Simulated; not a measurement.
# AlRu (Pm-3m): free strain along [001] against strain, fitted and tested on a withheld row

System: AlRu (Pm-3m), 1 Al and 1 Ru in the cell. From the study “AlRu (Pm-3m) under uniaxial strain along [110]”.

Method: DFT PBEsol, scalar-relativistic, plane waves, PAW; PAW set soft_1. Settings shared by all rows: cutoff 420 eV. The runs are without spin polarisation, although the cell has an odd electron count. The PAW files were made for PBE; the program adapts parts of them to the functional of the run, but their partial waves stay those of PBE, an approximation that was not tested in this session. Only the zone centre was solved, so an instability at another wavevector cannot show here.

Stress is positive in compression; energies are extrapolated to zero smearing, and E0 is that at rest; the edges not held and the atoms are relaxed in each cell; all runs use 16×16×16 k points and Methfessel-Paxton smearing of 0.2 eV.

Results; the value marked ? is withheld:

| strain (%) | free strain along [001] (%) |
| --- | --- |
| -4 | ? |
| -3 | 1.396 |
| -2 | 0.901 |
| -1 | 0.438 |
| 0 | 0.000 |
| 1 | -0.409 |
| 2 | -0.794 |
| 3 | -1.156 |
| 4 | -1.493 |

Fit the rows given and predict the free strain along [001] at strain = -4 %.

**Law.** A free edge answers a strain in proportion at first, so a cubic holds the ratio and its change. In symbols, y = c0 + c1 x + c2 x² + c3 x³, both in %, with free strain along [001] in %.

**Fit.** Least squares on 8 rows gives c0 = 5.6494e-4, c1 = -0.42316, c2 = 0.0133 and c3 = -2.1970e-4.

| strain (%) | computed | fit | computed − fit |
| --- | --- | --- | --- |
| -3 | 1.396 | 1.3957 | 0.0003 |
| -2 | 0.901 | 0.9018 | -0.0008 |
| -1 | 0.438 | 0.4372 | 0.0008 |
| 0 | 0.000 | 0.0006 | -0.0006 |
| 1 | -0.409 | -0.4095 | 0.0005 |
| 2 | -0.794 | -0.7943 | 0.0003 |
| 3 | -1.156 | -1.1551 | -0.0009 |
| 4 | -1.493 | -1.4933 | 0.0003 |

At zero strain the ratio is −c1 = 0.423, the Poisson ratio for this pair of directions.

**Prediction.** At strain = -4 % the law predicts 1.9201 %. The computed value is 1.928 %, 0.0079 above the prediction (0.4 % of it). The row lies beyond the fitted rows, so this is an extrapolation. The miss is 13 times the rms residual of the fit, 0.0006.

Wall times in the study that this comes from, which may hold more runs than are used here (PBEsol, AlRu, 2 atoms, cutoff 420 eV), all on 4 threads of Intel Xeon Platinum 8488C (Sapphire Rapids), shared host:

| run | k-mesh | runs | wall time |
| --- | --- | --- | --- |
| cell relaxation | 14×14×14 | 1 | 2.4 s |
| cell relaxation | 16×16×16 | 9 | 2.8 to 12 s each |
| DFPT phonons | 16×16×16 | 9 | 7.7 to 30 s each |

[Hosts, paths, dates, database ids (printed as entryN), source tags and the programs' standing remarks are cut or masked in the printed files.]
